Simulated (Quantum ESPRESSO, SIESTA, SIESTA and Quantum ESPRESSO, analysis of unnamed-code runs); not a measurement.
## SiC (F-43m):P_Si, a ladder of methods on one cell (SIESTA and Quantum ESPRESSO)

Question: at which Fermi levels does P_Si in SiC (F-43m) change its charge, and how much of the answer depends on the basis and the program? The model is a cell of 54 host atoms with 1 Si taken out and 1 P put in.

Main program and level: SIESTA and Quantum ESPRESSO; SIESTA numerical-orbital DFT, PBEsol, DZP basis, PseudoDojo 0.4.1 potentials converted to PSML; charged supercells in a uniform background, point-charge correction with alignment at far sites.

**What experiment says.**

For SiC, cubic 3C zincblende (literature value), “Insight into the structural, elastic and electronic properties of a new orthorhombic 6O-SiC polytype” (2020, pmc:7200658) quotes earlier work: band gap (indirect gap) 2.4 eV [literature value; measurement temperature and method not stated].

### Step 1. Set-up

The cell holds 54 atoms: 26 Si, 27 C and 1 P. Its edges and angles: a = 9.283 Å, b = 9.283 Å, c = 9.283 Å, α = 60.0°, β = 60.0°, γ = 60.0°. It derives from SiC (space group F-43m). Nearest the centre at fractional (0.333, 0.667, 0.667): P35 at 0.00 Å, C36 at 1.89 Å, C18 at 1.89 Å, C30 at 1.89 Å, C34 at 1.89 Å, Si25 at 3.09 Å, Si13 at 3.09 Å, Si21 at 3.09 Å.

Structure file:

```xyz
54
Lattice="0.0000 6.5644 6.5644 6.5644 0.0000 6.5644 6.5644 6.5644 0.0000" Properties=species:S:1:pos:R:3 pbc="T T T"
Si    0.0000    0.0000    0.0000
C     1.0941    1.0941    1.0941
Si    2.1882    2.1882    0.0000
C     3.2822    3.2822    1.0941
Si    4.3763    4.3763    0.0000
C     5.4703    5.4703    1.0941
Si    2.1882    0.0000    2.1882
C     3.2822    1.0941    3.2822
Si    4.3763    2.1882    2.1882
C     5.4703    3.2822    3.2822
Si    6.5644    4.3763    2.1882
C     7.6585    5.4703    3.2822
Si    4.3763    0.0000    4.3763
C     5.4703    1.0941    5.4703
Si    6.5644    2.1882    4.3763
C     7.6585    3.2822    5.4703
Si    8.7526    4.3763    4.3763
C     9.8466    5.4703    5.4703
Si    0.0000    2.1882    2.1882
C     1.0941    3.2822    3.2822
Si    2.1882    4.3763    2.1882
C     3.2822    5.4703    3.2822
Si    4.3763    6.5644    2.1882
C     5.4703    7.6585    3.2822
Si    2.1882    2.1882    4.3763
C     3.2822    3.2822    5.4703
Si    4.3763    4.3763    4.3763
C     5.4703    5.4703    5.4703
Si    6.5644    6.5644    4.3763
C     7.6585    7.6585    5.4703
Si    4.3763    2.1882    6.5644
C     5.4703    3.2822    7.6585
Si    6.5644    4.3763    6.5644
C     7.6585    5.4703    7.6585
P     8.7526    6.5644    6.5644
C     9.8466    7.6585    7.6585
Si    0.0000    4.3763    4.3763
C     1.0941    5.4703    5.4703
Si    2.1882    6.5644    4.3763
C     3.2822    7.6585    5.4703
Si    4.3763    8.7526    4.3763
C     5.4703    9.8466    5.4703
Si    2.1882    4.3763    6.5644
C     3.2822    5.4703    7.6585
Si    4.3763    6.5644    6.5644
C     5.4703    7.6585    7.6585
Si    6.5644    8.7526    6.5644
C     7.6585    9.8466    7.6585
Si    4.3763    4.3763    8.7526
C     5.4703    5.4703    9.8466
Si    6.5644    6.5644    8.7526
C     7.6585    7.6585    9.8466
Si    8.7526    8.7526    8.7526
C     9.8466    9.8466    9.8466
```

The host's dielectric constants go in as inputs: 7.10 for the electrons alone, 10.43 with the ions, from a response run on this crystal (DFPT, PBEsol, Quantum ESPRESSO) at that run's own cell.

The cell's shortest repeat is 9.3 Å.

The primitive cell was relaxed at this level beforehand, to 20.95 Å³.

The defect-free supercell was relaxed beforehand, from displaced atoms: they ended at most 0.01 Å from the sites they started about, so the symmetric structure holds.

### Step 2. Band edges

Levels are counted from the valence top, which comes from the unit cell, dense mesh; the energy of the host comes from the defect-free supercell at the defects' own k-points, so that the host's part of the sampling error cancels.

host.fdf

```
SystemName                      SiC
SystemLabel                     host
NumberOfSpecies                 2
NumberOfAtoms                   2
%block ChemicalSpeciesLabel
  1   14 Si
  2    6 C
%endblock ChemicalSpeciesLabel
LatticeConstant                 1.0 Ang
%block LatticeVectors
     0.000001000     2.188136000     2.188136000
     2.188136000     0.000001000     2.188136000
     2.188136000     2.188136000     0.000001000
%endblock LatticeVectors
AtomicCoordinatesFormat         Fractional
%block AtomicCoordinatesAndAtomicSpecies
     0.000003199     0.000003199     0.000003199  1
     0.249996972     0.249996972     0.249996972  2
%endblock AtomicCoordinatesAndAtomicSpecies
%block kgrid.MonkhorstPack
   12   0   0  0.00
    0  12   0  0.00
    0   0  12  0.00
%endblock kgrid.MonkhorstPack
XC.Functional                   GGA
XC.Authors                      PBEsol
PAO.BasisSize                   DZP
PAO.EnergyShift                 0.005 Ry
Mesh.Cutoff                     300 Ry
OccupationFunction              FD
ElectronicTemperature           0.01 eV
MaxSCFIterations                150
SCF.MustConverge                true
SCF.Mixer.Method                Pulay
SCF.Mixer.Weight                0.2
SCF.Mixer.History               10
SCF.DM.Tolerance                1.0e-4
SCF.H.Tolerance                 1.0e-3 eV
WriteForces                     true
Charge.Mulliken                 end
```

On the command line:

```bash
$ OMP_NUM_THREADS=1 siesta host.fdf > host.out
```

Log:

```text
Version         : 5.4.2

                           ***********************
                           *  WELCOME TO SIESTA  *
                           ***********************

[...]
reinit: Reading from file host.fdf

reinit: -----------------------------------------------------------------------
reinit: System Name: SiC
reinit: -----------------------------------------------------------------------
reinit: System Label: host
reinit: -----------------------------------------------------------------------

initatom: Reading input for the pseudopotentials and atomic orbitals ----------
Species number:   1 Atomic number:   14 Label: Si
Species number:   2 Atomic number:    6 Label: C

[... pseudopotential checks and orbital generation ...]

prinput: Basis input

PAO.BasisType split

%block ChemicalSpeciesLabel
    1   14 Si                      # Species index, atomic number, species label
    2    6 C                       # Species index, atomic number, species label
%endblock ChemicalSpeciesLabel

%block PAO.Basis                 # Define Basis set
# WARNING: This information might be incomplete!
[...]
(Free)E + p*V (eV/cell)     -278.7432
Target enthalpy (eV/cell)     -278.7457
[...]
siesta: Final energy (eV):
siesta:  Band Struct. =    -101.151306
siesta:       Kinetic =     156.951378
siesta:       Hartree =      31.268314
siesta:         Exch. =     -90.540145
siesta:         Corr. =     -11.300426
siesta:   Exch.-corr. =    -101.840571
siesta:  Ion-electron =    -210.155603
siesta:       Ion-ion =    -154.969201
siesta:         Total =    -278.745682
siesta:         Fermi =      -6.333765
[...]
siesta: Stress tensor (static) (eV/Ang**3):
siesta:    -0.000116   -0.000014   -0.000014
siesta:    -0.000014   -0.000116   -0.000014
siesta:    -0.000014   -0.000014   -0.000116
[...]
siesta: Cell volume =         20.953310 Ang**3
[...]
siesta: Pressure (static):
siesta:                Solid            Molecule  Units
siesta:           0.00000127          0.00000094  Ry/Bohr**3
siesta:           0.00011615          0.00008588  eV/Ang**3
siesta:           0.18609308          0.13758814  kBar
[...]
mulliken: Qtot =        8.000

Mulliken Atomic Populations:
Atom #   charge [q] valence [e]  Species
     1    -0.114310    4.114310  Si
     2     0.114310    3.885690  C
 Total     0.000000

Job completed
```

Wall time 27 s (1 MPI rank of Arm Neoverse V1, shared host); peak memory 0.2 GiB.

The gap at this level is 1.23 eV.

Test of the sampling: at one point at (¼, ¼, ¼) the host's energy lies 128 meV an atom above its value on the primitive cell's dense mesh, too far, so all defect runs take a 2×2×2 mesh.

[end of part 1 of 3]

[Logs are printed without paths, hosts, clocks, repeated set-up lines and the standing remarks that a program may print on its own settings, such as how far it seeks lower states.]

[Hosts, paths, dates, database ids (printed as entryN), source tags and the programs' standing remarks are cut or masked in the printed files.]

[For some hosts the program warned that the k-mesh of the response run may be too coarse for force constants and the static dielectric constant; such warnings are not shown here.]

[Charge tables in the logs are Mulliken or Hirshfeld populations, whose sizes and signs can differ; where basis functions stand at a vacancy, SIESTA counts their charge against the missing atom's valence.]

[In relaxation paths of CP2K, step 0 can be the structure after the first move, since the trajectory file begins there, and the last row can be the final structure solved once more.]

[This study's Quantum ESPRESSO runs used version 7.5.]
